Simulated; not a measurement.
**V_Mg (0) in a 72-atom cell of MgF2 (P4_2/mnm)**

One charge state (0) of a vacancy in MgF2 (P4_2/mnm), run in a cell of 72 host atoms with 1 Mg taken out.

Method: plane-wave PAW DFT, PBEsol and r2SCAN; relaxation and single points of a defect supercell.

## 1. Starting point

The cell holds 71 atoms: 23 Mg and 48 F. Its edges and angles: a = 9.279 Å, b = 9.279 Å, c = 9.191 Å, α = 90.0°, β = 90.0°, γ = 90.0°. It derives from MgF2 (space group P4_2/mnm). Nearest the centre at fractional (0.500, 0.500, 0.667): F15 at 1.99 Å, F70 at 1.99 Å, F48 at 2.00 Å, F28 at 2.00 Å, F54 at 2.00 Å, F34 at 2.00 Å, Mg62 at 3.06 Å, Mg56 at 3.06 Å.

The host's dielectric constants go in as inputs: (2.03, 2.03, 2.06) for the electrons alone, (5.73, 5.73, 4.84) with the ions, from a response run on this crystal (DFPT, PBEsol) at that run's own cell.

The cell's shortest repeat is 9.2 Å.

## 2. Relaxing the atoms, PBEsol

Each atom starts 0.05 Å or so off its site in a random direction: a symmetric start keeps its symmetry, and would miss off-centre moves and Jahn–Teller distortions. Forces are taken at one point at (¼, ¼, ¼).

A first try with fixed occupations did not converge (80 cycles in all, 69 s). This run has a Fermi–Dirac width of 0.01 eV.

Contents of q0.relax_smeared/input.yaml:

```yaml
crystal:
  lattice:
    - [9.27873723, 0.0, 0.0]
    - [0.0, 9.27873723, 0.0]
    - [0.0, 0.0, 9.19092355]
  atoms:
    - { symbol: Mg, position: [0.25, 0.25, 0.16666667] }
    - { symbol: Mg, position: [0.0, 0.0, 0.0] }
    - { symbol: F, position: [0.34826869, 0.34826869, 0.0] }
    - { symbol: F, position: [0.40173131, 0.09826869, 0.16666667] }
    - { symbol: F, position: [0.15173131, 0.15173131, 0.0] }
    - { symbol: F, position: [0.09826869, 0.40173131, 0.16666667] }
    - { symbol: Mg, position: [0.25, 0.25, 0.5] }
    - { symbol: Mg, position: [0.0, 0.0, 0.33333333] }
    - { symbol: F, position: [0.34826869, 0.34826869, 0.33333333] }
    - { symbol: F, position: [0.40173131, 0.09826869, 0.5] }
    - { symbol: F, position: [0.15173131, 0.15173131, 0.33333333] }
    - { symbol: F, position: [0.09826869, 0.40173131, 0.5] }
    - { symbol: Mg, position: [0.25, 0.25, 0.83333333] }
    - { symbol: Mg, position: [0.0, 0.0, 0.66666667] }
    - { symbol: F, position: [0.34826869, 0.34826869, 0.66666667] }
    - { symbol: F, position: [0.40173131, 0.09826869, 0.83333333] }
    - { symbol: F, position: [0.15173131, 0.15173131, 0.66666667] }
    - { symbol: F, position: [0.09826869, 0.40173131, 0.83333333] }
    - { symbol: Mg, position: [0.25, 0.75, 0.16666667] }
    - { symbol: Mg, position: [0.0, 0.5, 0.0] }
    - { symbol: F, position: [0.34826869, 0.84826869, 0.0] }
    - { symbol: F, position: [0.40173131, 0.59826869, 0.16666667] }
    - { symbol: F, position: [0.15173131, 0.65173131, 0.0] }
    - { symbol: F, position: [0.09826869, 0.90173131, 0.16666667] }
    - { symbol: Mg, position: [0.25, 0.75, 0.5] }
    - { symbol: Mg, position: [0.0, 0.5, 0.33333333] }
    - { symbol: F, position: [0.34826869, 0.84826869, 0.33333333] }
    - { symbol: F, position: [0.40173131, 0.59826869, 0.5] }
    - { symbol: F, position: [0.15173131, 0.65173131, 0.33333333] }
    - { symbol: F, position: [0.09826869, 0.90173131, 0.5] }
    - { symbol: Mg, position: [0.25, 0.75, 0.83333333] }
    - { symbol: Mg, position: [0.0, 0.5, 0.66666667] }
    - { symbol: F, position: [0.34826869, 0.84826869, 0.66666667] }
    - { symbol: F, position: [0.40173131, 0.59826869, 0.83333333] }
    - { symbol: F, position: [0.15173131, 0.65173131, 0.66666667] }
    - { symbol: F, position: [0.09826869, 0.90173131, 0.83333333] }
    - { symbol: Mg, position: [0.75, 0.25, 0.16666667] }
    - { symbol: Mg, position: [0.5, 0.0, 0.0] }
    - { symbol: F, position: [0.84826869, 0.34826869, 0.0] }
    - { symbol: F, position: [0.90173131, 0.09826869, 0.16666667] }
    - { symbol: F, position: [0.65173131, 0.15173131, 0.0] }
    - { symbol: F, position: [0.59826869, 0.40173131, 0.16666667] }
    - { symbol: Mg, position: [0.75, 0.25, 0.5] }
    - { symbol: Mg, position: [0.5, 0.0, 0.33333333] }
    - { symbol: F, position: [0.84826869, 0.34826869, 0.33333333] }
    - { symbol: F, position: [0.90173131, 0.09826869, 0.5] }
    - { symbol: F, position: [0.65173131, 0.15173131, 0.33333333] }
    - { symbol: F, position: [0.59826869, 0.40173131, 0.5] }
    - { symbol: Mg, position: [0.75, 0.25, 0.83333333] }
    - { symbol: Mg, position: [0.5, 0.0, 0.66666667] }
    - { symbol: F, position: [0.84826869, 0.34826869, 0.66666667] }
    - { symbol: F, position: [0.90173131, 0.09826869, 0.83333333] }
    - { symbol: F, position: [0.65173131, 0.15173131, 0.66666667] }
    - { symbol: F, position: [0.59826869, 0.40173131, 0.83333333] }
    - { symbol: Mg, position: [0.75, 0.75, 0.16666667] }
    - { symbol: Mg, position: [0.5, 0.5, 0.0] }
    - { symbol: F, position: [0.84826869, 0.84826869, 0.0] }
    - { symbol: F, position: [0.90173131, 0.59826869, 0.16666667] }
    - { symbol: F, position: [0.65173131, 0.65173131, 0.0] }
    - { symbol: F, position: [0.59826869, 0.90173131, 0.16666667] }
    - { symbol: Mg, position: [0.75, 0.75, 0.5] }
    - { symbol: Mg, position: [0.5, 0.5, 0.33333333] }
    - { symbol: F, position: [0.84826869, 0.84826869, 0.33333333] }
    - { symbol: F, position: [0.90173131, 0.59826869, 0.5] }
    - { symbol: F, position: [0.65173131, 0.65173131, 0.33333333] }
    - { symbol: F, position: [0.59826869, 0.90173131, 0.5] }
    - { symbol: Mg, position: [0.75, 0.75, 0.83333333] }
    - { symbol: F, position: [0.84826869, 0.84826869, 0.66666667] }
    - { symbol: F, position: [0.90173131, 0.59826869, 0.83333333] }
    - { symbol: F, position: [0.65173131, 0.65173131, 0.66666667] }
    - { symbol: F, position: [0.59826869, 0.90173131, 0.83333333] }
  host:
    repeats: [2, 2, 3]
    atoms:
      - { symbol: Mg, position: [0.5, 0.5, 0.5] }
      - { symbol: Mg, position: [0.0, 0.0, 0.0] }
      - { symbol: F, position: [0.69653738, 0.69653738, 0.0] }
      - { symbol: F, position: [0.80346262, 0.19653738, 0.5] }
      - { symbol: F, position: [0.30346262, 0.30346262, 0.0] }
      - { symbol: F, position: [0.19653738, 0.80346262, 0.5] }
basis:
  ecutwfc: 420
  xc_grid: 2
hamiltonian:
  xc: pbesol
  pseudopotentials: { kind: paw, paw: { folder: soft_1 }, xc_functional: pbe }
kpoints:
  mp_grid: { grid: [1, 1, 1], shift: [0.25, 0.25, 0.25] }
scf:
  occupations: { method: fermi_dirac, width: 0.01 }
  max_iter: 80
output:
  forces: true
  charged_corrections:
    epsilon: [2.03, 2.03, 2.06]
    static_epsilon: [5.73, 5.73, 4.84]
    defect_position: [0.5, 0.5, 0.666667]
relax:
  f_tol: 0.02
  max_steps: 80
  random_displacement: { amplitude: 0.05, seed: 6145 }
checkpoint:
  write: "../q0.relax_smeared.run"
  compress: false
  write_wavefunctions: true
  write_every: 100000
```

Launch:

```bash
dft run input.yaml --threads 4 --pin off --max-ram 15073MiB --backend cpu --events-out ev --progress --plain --runs-dir out
```

Numbers of over 12 decimals in the logs are rounded to 6 here.

The log of the run:

```text
[... repeated set-up lines and file paths are left out, and long positions are rounded to six places ...]
Engine: dft, aarch64-unknown-linux-gnu
Pseudopotentials: kind: paw
Pseudopotential: Mg, paw, valence charge 10, recommended cutoff 420 eV (normal), soft_1/Mg.paw
Pseudopotential: F, paw, valence charge 7, recommended cutoff 420 eV (normal), soft_1/F.paw
Functional definition: PBEsol
  exchange = pbesol_x
  correlation = pbesol_c
Crystal: 71 atoms, lattice volume = 791.292 Å³
Basis set: ecut = 420 eV, 15483 PW (Γ), exchange–correlation on 128×128×128 points (8 copies of the dense FFT grid, shifted against one another)
Bands: 354, of which v1, the nominal top of the filled ones, is band 283 counted from 1 (282 counted from 0)
Symmetry: 1 space group operations
k-points: 1
Non-local potential: Mg, projectors of the file, l = 0: 3, l = 1: 2, l = 2: 1
Non-local potential: F, projectors of the file, l = 0: 2, l = 1: 2, l = 2: 1
PAW form: soft (Blöchl's): semilocal exchange-correlation on the pseudo side does not see the compensation charge
PAW frozen core: Mg, regenerated for the run's functional, and the local potential with it (the file was generated under x = pbe(κ = 0.804, μ = 0.219515), c = pbe(β = 0.066725))
PAW frozen core: F, regenerated for the run's functional, and the local potential with it (the file was generated under x = pbe(κ = 0.804, μ = 0.219515), c = pbe(β = 0.066725))
PAW one-centre angular grid: Mg, 110 points (default); XC on 64 Gauss nodes
PAW one-centre angular grid: F, 110 points (default); XC on 64 Gauss nodes
Initial density: superposition of atomic densities (chi_scale 0.1, normalization cell, long waves kept (reshape's long-wave potential 0.68 eV rms))
Initial wavefunctions: pseudopotential atomic-orbital guess
Functional: x = pbesol(κ = 0.804, μ = 0.123457), c = pbesol(β = 0.046)
SCF iter   1: F=—  HF=-82532.862498 eV  |F-HF|=—  |Δ(HF+E_count)|=         —  Δρ=1.20e-1  dr2=8.35e1  ethr=3.10e-3  ⟨swp⟩=6.0  Hψ=1380  notcnv=0  defer=24
preconditioner: auto → Resta (q_TF=auto, 2.580 Å⁻¹)  ε∞=3.0  [insulator: Δε(μ)=0.185 eV  Ē_g=18.081 eV  σ=0.010 eV  W_gap=1.00  n_scr=250 (ndim 8)  ℏωp=25.8 eV  f_vac=0.010  D(μ)=0.04/eV (n_scr^D=0)  ε∞_Penn≈3.0]
SCF iter   2: F=—  HF=-82510.542617 eV  |F-HF|=—  |Δ(HF+E_count)|=    2.23e1  Δρ=8.15e-2  dr2=4.90e1  ethr=3.10e-3  ⟨swp⟩=3.0  Hψ=676  notcnv=0  defer=66
SCF iter   3: F=—  HF=-82514.155849 eV  |F-HF|=—  |Δ(HF+E_count)|=    3.61e0  Δρ=8.03e-2  dr2=4.59e1  ethr=3.10e-3  ⟨swp⟩=4.0  Hψ=753  notcnv=0  defer=66
SCF iter   4: F=—  HF=-82510.606598 eV  |F-HF|=—  |Δ(HF+E_count)|=    3.55e0  Δρ=6.75e-2  dr2=3.23e1  ethr=3.10e-3  ⟨swp⟩=2.0  Hψ=604  notcnv=0  defer=66
SCF iter   5: F=—  HF=-82508.461197 eV  |F-HF|=—  |Δ(HF+E_count)|=    2.15e0  Δρ=5.98e-2  dr2=2.76e1  ethr=3.10e-3  ⟨swp⟩=2.0  Hψ=567  notcnv=0  defer=66
SCF iter   6: F=—  HF=-82506.769295 eV  |F-HF|=—  |Δ(HF+E_count)|=    1.69e0  Δρ=5.87e-2  dr2=2.59e1  ethr=3.10e-3  ⟨swp⟩=2.0  Hψ=602  notcnv=0  defer=66
SCF iter   7: F=—  HF=-82507.060628 eV  |F-HF|=—  |Δ(HF+E_count)|=   2.91e-1  Δρ=4.90e-2  dr2=1.56e1  ethr=3.10e-3  ⟨swp⟩=3.0  Hψ=487  notcnv=0  defer=66
SCF iter   8: F=—  HF=-82505.987519 eV  |F-HF|=—  |Δ(HF+E_count)|=    1.07e0  Δρ=5.60e-2  dr2=2.76e1  ethr=2.75e-3  ⟨swp⟩=2.0  Hψ=412  notcnv=0  defer=66
SCF iter   9: F=—  HF=-82505.267684 eV  |F-HF|=—  |Δ(HF+E_count)|=   7.20e-1  Δρ=5.29e-2  dr2=1.82e1  ethr=2.75e-3  ⟨swp⟩=2.0  Hψ=412  notcnv=0  defer=66
SCF iter  10: F=—  HF=-82505.037859 eV  |F-HF|=—  |Δ(HF+E_count)|=   2.30e-1  Δρ=4.35e-2  dr2=1.43e1  ethr=2.75e-3  ⟨swp⟩=2.0  Hψ=480  notcnv=0  defer=66
SCF iter  11: F=—  HF=-82506.571234 eV  |F-HF|=—  |Δ(HF+E_count)|=    1.53e0  Δρ=4.98e-2  dr2=1.83e1  ethr=2.53e-3  ⟨swp⟩=3.0  Hψ=302  notcnv=0  defer=66
SCF iter  12: F=—  HF=-82505.336376 eV  |F-HF|=—  |Δ(HF+E_count)|=    1.23e0  Δρ=3.77e-2  dr2=1.05e1  ethr=2.53e-3  ⟨swp⟩=2.0  Hψ=409  notcnv=0  defer=66
SCF iter  13: F=—  HF=-82505.023842 eV  |F-HF|=—  |Δ(HF+E_count)|=   3.13e-1  Δρ=3.76e-2  dr2=1.13e1  ethr=1.85e-3  ⟨swp⟩=1.0  Hψ=288  notcnv=0  defer=66
SCF iter  14: F=—  HF=-82504.460170 eV  |F-HF|=—  |Δ(HF+E_count)|=   5.64e-1  Δρ=3.29e-2  dr2=7.18e0  ethr=1.85e-3  ⟨swp⟩=2.0  Hψ=411  notcnv=0  defer=66
SCF iter  15: F=—  HF=-82504.582054 eV  |F-HF|=—  |Δ(HF+E_count)|=   1.22e-1  Δρ=3.96e-2  dr2=1.16e1  ethr=1.27e-3  ⟨swp⟩=1.0  Hψ=288  notcnv=0  defer=66
SCF iter  16: F=—  HF=-82504.593267 eV  |F-HF|=—  |Δ(HF+E_count)|=   1.12e-2  Δρ=3.88e-2  dr2=1.02e1  ethr=1.27e-3  ⟨swp⟩=2.0  Hψ=290  notcnv=0  defer=66
SCF iter  17: F=—  HF=-82504.669587 eV  |F-HF|=—  |Δ(HF+E_count)|=   7.63e-2  Δρ=4.61e-2  dr2=1.64e1  ethr=1.27e-3  ⟨swp⟩=1.0  Hψ=408  notcnv=0  defer=66
SCF iter  18: F=—  HF=-82504.355617 eV  |F-HF|=—  |Δ(HF+E_count)|=   3.14e-1  Δρ=2.93e-2  dr2=6.69e0  ethr=1.27e-3  ⟨swp⟩=1.0  Hψ=288  notcnv=0  defer=66
SCF iter  19: F=—  HF=-82504.280347 eV  |F-HF|=—  |Δ(HF+E_count)|=   7.53e-2  Δρ=1.17e-2  dr2=1.14e0  ethr=1.18e-3  ⟨swp⟩=1.0  Hψ=408  notcnv=0  defer=66
SCF iter  20: F=—  HF=-82504.252040 eV  |F-HF|=—  |Δ(HF+E_count)|=   2.83e-2  Δρ=1.02e-2  dr2=9.41e-1  ethr=2.01e-4  ⟨swp⟩=1.0  Hψ=288  notcnv=0  defer=66
SCF iter  21: F=—  HF=-82504.257081 eV  |F-HF|=—  |Δ(HF+E_count)|=   5.04e-3  Δρ=1.93e-2  dr2=2.43e0  ethr=1.66e-4  ⟨swp⟩=1.0  Hψ=288  notcnv=0  defer=66  recentre
SCF iter  22: F=—  HF=-82504.293602 eV  |F-HF|=—  |Δ(HF+E_count)|=   3.65e-2  Δρ=2.67e-2  dr2=5.93e0  ethr=1.66e-4  ⟨swp⟩=2.0  Hψ=289  notcnv=0  defer=66
SCF iter  23: F=—  HF=-82504.232618 eV  |F-HF|=—  |Δ(HF+E_count)|=   6.10e-2  Δρ=8.63e-3  dr2=5.30e-1  ethr=1.66e-4  ⟨swp⟩=1.0  Hψ=408  notcnv=0  defer=66
SCF iter  24: F=—  HF=-82504.216938 eV  |F-HF|=—  |Δ(HF+E_count)|=   1.57e-2  Δρ=5.07e-3  dr2=1.47e-1  ethr=9.37e-5  ⟨swp⟩=1.0  Hψ=288  notcnv=0  defer=66
SCF iter  25: F=—  HF=-82504.212313 eV  |F-HF|=—  |Δ(HF+E_count)|=   4.62e-3  Δρ=5.03e-3  dr2=2.05e-1  ethr=2.60e-5  ⟨swp⟩=2.0  Hψ=290  notcnv=0  defer=66
SCF iter  26: F=—  HF=-82504.219207 eV  |F-HF|=—  |Δ(HF+E_count)|=   6.89e-3  Δρ=1.07e-2  dr2=1.05e0  ethr=2.60e-5  ⟨swp⟩=1.0  Hψ=288  notcnv=0  defer=66  recentre
SCF iter  27: F=—  HF=-82504.209971 eV  |F-HF|=—  |Δ(HF+E_count)|=   9.24e-3  Δρ=2.83e-3  dr2=5.01e-2  ethr=2.60e-5  ⟨swp⟩=1.0  Hψ=288  notcnv=0  defer=66
SCF iter  28: F=—  HF=-82504.209418 eV  |F-HF|=—  |Δ(HF+E_count)|=   5.53e-4  Δρ=2.36e-3  dr2=3.93e-2  ethr=8.84e-6  ⟨swp⟩=1.0  Hψ=288  notcnv=0  defer=66
SCF iter  29: F=—  HF=-82504.208956 eV  |F-HF|=—  |Δ(HF+E_count)|=   4.62e-4  Δρ=1.56e-3  dr2=2.12e-2  ethr=6.94e-6  ⟨swp⟩=1.0  Hψ=288  notcnv=0  defer=66
[...]
SCF 1 converged in 43 iterations: F = -82504.210512 eV  dr2 = 4.06e-6
  greatest PAW one-centre occupation: 1.000 electrons in one spin orbital (limit 2), on the Mg atom at site 25 (counted from 0), in its partial waves of l = 0
relax step   1: F+E_penalty+E_count = -82504.21051180 eV  Δ(F+E_penalty+E_count) = +0.000e0 eV  max|allowed force component| = 1.415e0 eV/Å  Δτ_max = 0.0000 Å  (43 SCF iters, dr2 threshold 1.00e-5 eV, accepted)
[... the SCF cycles and remarks between the steps are left out from here to the last step ...]
relax step   2: F+E_penalty+E_count = -82504.75251050 eV  Δ(F+E_penalty+E_count) = -5.420e-1 eV  max|allowed force component| = 1.081e0 eV/Å  Δτ_max = 0.0762 Å  (17 SCF iters, dr2 threshold 1.00e-4 eV, accepted)
relax step   3: F+E_penalty+E_count = -82505.33689629 eV  Δ(F+E_penalty+E_count) = -5.844e-1 eV  max|allowed force component| = 1.086e-1 eV/Å  Δτ_max = 0.1586 Å  (21 SCF iters, dr2 threshold 7.30e-5 eV, accepted)
relax step   4: F+E_penalty+E_count = -82505.34513396 eV  Δ(F+E_penalty+E_count) = -8.238e-3 eV  max|allowed force component| = 2.633e-2 eV/Å  Δτ_max = 0.0385 Å  (20 SCF iters, dr2 threshold 7.37e-7 eV, accepted)
SCF iter   1: F=—  HF=-82505.344768 eV  |F-HF|=—  |Δ(HF+E_count)|=         —  Δρ=1.85e-3  dr2=1.45e-2  ethr=1.34e-4  ⟨swp⟩=5.0  Hψ=752  notcnv=0  defer=60
SCF iter   2: F=—  HF=-82505.346464 eV  |F-HF|=—  |Δ(HF+E_count)|=   1.70e-3  Δρ=3.48e-3  dr2=3.00e-2  ethr=2.56e-6  ⟨swp⟩=2.0  Hψ=634  notcnv=0  defer=66
SCF iter   3: F=—  HF=-82505.344637 eV  |F-HF|=—  |Δ(HF+E_count)|=   1.83e-3  Δρ=1.56e-3  dr2=6.38e-3  ethr=2.56e-6  ⟨swp⟩=2.0  Hψ=435  notcnv=0  defer=66
SCF iter   4: F=—  HF=-82505.344301 eV  |F-HF|=—  |Δ(HF+E_count)|=   3.37e-4  Δρ=4.93e-4  dr2=1.76e-3  ethr=1.13e-6  ⟨swp⟩=1.0  Hψ=288  notcnv=0  defer=66
SCF iter   5: F=—  HF=-82505.344435 eV  |F-HF|=—  |Δ(HF+E_count)|=   1.34e-4  Δρ=8.18e-4  dr2=2.43e-3  ethr=3.11e-7  ⟨swp⟩=1.0  Hψ=288  notcnv=0  defer=66
SCF iter   6: F=—  HF=-82505.344348 eV  |F-HF|=—  |Δ(HF+E_count)|=   8.68e-5  Δρ=2.45e-4  dr2=4.78e-4  ethr=3.11e-7  ⟨swp⟩=1.0  Hψ=288  notcnv=0  defer=66
SCF iter   7: F=—  HF=-82505.344324 eV  |F-HF|=—  |Δ(HF+E_count)|=   2.38e-5  Δρ=1.85e-4  dr2=2.30e-4  ethr=8.45e-8  ⟨swp⟩=1.0  Hψ=288  notcnv=0  defer=66
SCF iter   8: F=—  HF=-82505.344318 eV  |F-HF|=—  |Δ(HF+E_count)|=   5.86e-6  Δρ=9.61e-5  dr2=6.94e-5  ethr=4.06e-8  ⟨swp⟩=1.0  Hψ=288  notcnv=0  defer=66
SCF iter   9: F=—  HF=-82505.346016 eV  |F-HF|=—  |Δ(HF+E_count)|=   1.70e-3  Δρ=8.06e-5  dr2=5.38e-5  ethr=1.23e-8  ⟨swp⟩=1.0  Hψ=288  notcnv=0  defer=66
SCF iter  10: F=—  HF=-82505.346017 eV  |F-HF|=—  |Δ(HF+E_count)|=   1.58e-7  Δρ=5.41e-5  dr2=2.75e-5  ethr=9.50e-9  ⟨swp⟩=1.0  Hψ=288  notcnv=0  defer=66
SCF iter  11: F=—  HF=-82505.346016 eV  |F-HF|=—  |Δ(HF+E_count)|=   5.92e-7  Δρ=6.74e-5  dr2=2.97e-5  ethr=4.86e-9  ⟨swp⟩=1.0  Hψ=288  notcnv=0  defer=66
SCF iter  12: F=—  HF=-82505.346015 eV  |F-HF|=—  |Δ(HF+E_count)|=   5.13e-7  Δρ=4.54e-5  dr2=1.17e-5  ethr=4.86e-9  ⟨swp⟩=1.0  Hψ=288  notcnv=0  defer=66
SCF iter  13: F=—  HF=-82505.346015 eV  |F-HF|=—  |Δ(HF+E_count)|=   3.55e-7  Δρ=3.03e-5  dr2=6.18e-6  ethr=2.08e-9  ⟨swp⟩=1.0  Hψ=288  notcnv=0  defer=66
SCF iter  14: F=—  HF=-82505.346015 eV  |F-HF|=—  |Δ(HF+E_count)|=   1.97e-7  Δρ=1.98e-5  dr2=4.01e-6  ethr=1.09e-9  ⟨swp⟩=1.0  Hψ=288  notcnv=0  defer=66
SCF iter  15: F=—  HF=-82505.346015 eV  |F-HF|=—  |Δ(HF+E_count)|=   1.14e-7  Δρ=1.18e-5  dr2=9.20e-7  ethr=7.08e-10  ⟨swp⟩=1.0  Hψ=288  notcnv=0  defer=66
SCF iter  16: F=—  HF=-82505.346015 eV  |F-HF|=—  |Δ(HF+E_count)|=   2.52e-8  Δρ=7.16e-6  dr2=3.91e-7  ethr=1.63e-10  ⟨swp⟩=1.0  Hψ=288  notcnv=0  defer=66
SCF iter  17: F=—  HF=-82505.346015 eV  |F-HF|=—  |Δ(HF+E_count)|=   1.63e-8  Δρ=5.65e-6  dr2=2.43e-7  ethr=6.91e-11  ⟨swp⟩=1.0  Hψ=288  notcnv=0  defer=66
SCF iter  18: F=—  HF=-82505.346015 eV  |F-HF|=—  |Δ(HF+E_count)|=   3.17e-9  Δρ=9.01e-6  dr2=2.39e-7  ethr=4.30e-11  ⟨swp⟩=1.0  Hψ=288  notcnv=0  defer=66
SCF iter  19: F=-82505.346015 eV  HF=-82505.346015 eV  |F-HF|=6.12e-8  |Δ(HF+E_count)|=   1.99e-8  Δρ=3.49e-6  dr2=7.86e-8  ethr=1.77e-11  ⟨swp⟩=2.0  Hψ=867  notcnv=0
SCF 5 converged in 19 iterations: F = -82505.346015 eV  dr2 = 7.86e-8
relax step   5: F+E_penalty+E_count = -82505.34601466 eV  Δ(F+E_penalty+E_count) = -8.807e-4 eV  max|allowed force component| = 1.139e-2 eV/Å  Δτ_max = 0.0312 Å  (19 SCF iters, accepted)
NSCF: frozen V_eff on 1 k-points
the band table was solved once a step of the walk had ended and its energy, with any forces and stress, was formed, with the checks that follow a solve (1353 applications of the Hamiltonian). They found nothing against the state; [...]
SCF converged after 19 iterations
Free energy (F): -82505.346015 eV
Harris-Foulkes:  -82505.346015 eV  (|F-HF|=6.12e-8)
Internal energy: -82505.319542 eV  (E = F + TS)
E sigma→0 (E₀):  -82505.332778 eV
Entropy (-TS):   -0.026472 eV (-0.373 meV/atom)
Fermi energy:    1.824681 eV
--- Per-component energies (eV) ---
  E_band       = -9716.762636
  E_kinetic    = 11162.958315
  E_local      = -66012.677170  (includes V_loc(G=0)·N_el)
  E_nonlocal   = 8694.060047
  E_hartree    = 23210.409258
  E_xc         = -4274.550014
  E_vxc        = -5520.644700  (∫ρ·V_xc dr)
  E_paw        = -16179.411770  (= ΣΔE_a)
  E_vpaw       = -4461.309748  (= ΣTr[D̂ρ^β])
  E_aug_tail   = 0.029901  (compensation charges beyond the density's cutoff)
  E_ewald      = -39109.529190
  E_core_change = 3.391081  (= ΣΔE_core)
  E_smearing   = -0.026472  (= −TS)
  E_closure    = -0.000000  (closes the sum)
  Σ components = -82505.346015   (vs F -82505.346015, Δ=0.00e0)
--- Forces (eV/Å), atoms counted from 1 ---
  atom   1  Mg    -0.00103714    -0.00035406     0.00522283
  atom   2  Mg     0.00010197    -0.00041218     0.00003240
  [... 12 atoms left out ...]
  atom  15  F      0.00187268     0.00324154    -0.00191054
  [... 12 atoms left out ...]
  atom  28  F      0.00272297     0.00445888     0.00003248
  [... 4 atoms left out ...]
  atom  33  F     -0.00088729    -0.00148916    -0.00062031
  atom  34  F     -0.00743277    -0.00784587     0.00084244
  atom  35  F     -0.00109245    -0.00030620     0.00070020
  [... 12 atoms left out ...]
  atom  48  F      0.00597970     0.00658813     0.00058534
  [... 5 atoms left out ...]
  atom  54  F     -0.00430359    -0.00615913     0.00123757
  [... 1 atom left out ...]
  atom  56  Mg     0.01047547     0.01138624     0.00011802
  [... 5 atoms left out ...]
  atom  62  Mg    -0.00711211    -0.00741143    -0.00196414
  [... 7 atoms left out ...]
  atom  70  F     -0.00273307    -0.00416739     0.00116665
  [... 1 atom left out ...]
  max |Σ_I F_I| component: 4.60e-5 eV/Å
--- Band table (eV) ---
  k-point 0: bands = ["-68.6474", "-68.6471", "-68.6463", "-68.6460", [... 346 left out ...] "17.5070", "17.5702", "17.6314", "17.6702"]
--- Relaxed structure (5 steps of the walk, 5 accepted, 0 SCFs on fresh bases) ---
  F+E_penalty+E_count = -82505.34601466 eV   max|allowed force component| = 1.139e-2 eV/Å
  atoms:
    - { symbol: Mg, position: [0.249180, 0.249771, 0.166299] }
    - { symbol: Mg, position: [-0.000102, 0.000518, -0.000307] }
    [... 12 atoms left out ...]
    - { symbol: F, position: [0.345003, 0.345567, 0.665831] }
    [... 12 atoms left out ...]
    - { symbol: F, position: [0.394311, 0.607425, 0.480992] }
    [... 4 atoms left out ...]
    - { symbol: F, position: [0.345154, 0.852643, 0.666363] }
    - { symbol: F, position: [0.393146, 0.606289, 0.851667] }
    - { symbol: F, position: [0.147735, 0.655100, 0.666255] }
    [... 12 atoms left out ...]
    - { symbol: F, position: [0.606655, 0.394682, 0.480933] }
    [... 5 atoms left out ...]
    - { symbol: F, position: [0.605479, 0.393600, 0.851601] }
    [... 1 atom left out ...]
    - { symbol: Mg, position: [0.499864, 0.500443, -0.003717] }
    [... 5 atoms left out ...]
    - { symbol: Mg, position: [0.499767, 0.500377, 0.336367] }
    [... 7 atoms left out ...]
    - { symbol: F, position: [0.654648, 0.655281, 0.666783] }
    [... 1 atom left out ...]
```

Run time: 2.5 min. Hardware: 4 threads of Arm Neoverse V1, shared host; peak memory 1.8 GiB; 9.4 min of CPU time.

(Continued in part 2 of 2.)

[Logs are printed without paths, hosts, clocks, repeated set-up lines and the standing remarks that a program may print on its own settings, such as how far it seeks lower states.]

[Hosts, paths, dates, database ids (printed as entryN), source tags and the programs' standing remarks are cut or masked in the printed files.]

[A defect's name tells the site on which it was built; relaxed atoms can leave that site.]

[For some hosts the program warned that the k-mesh of the response run may be too coarse for force constants and the static dielectric constant; such warnings are not shown here.]
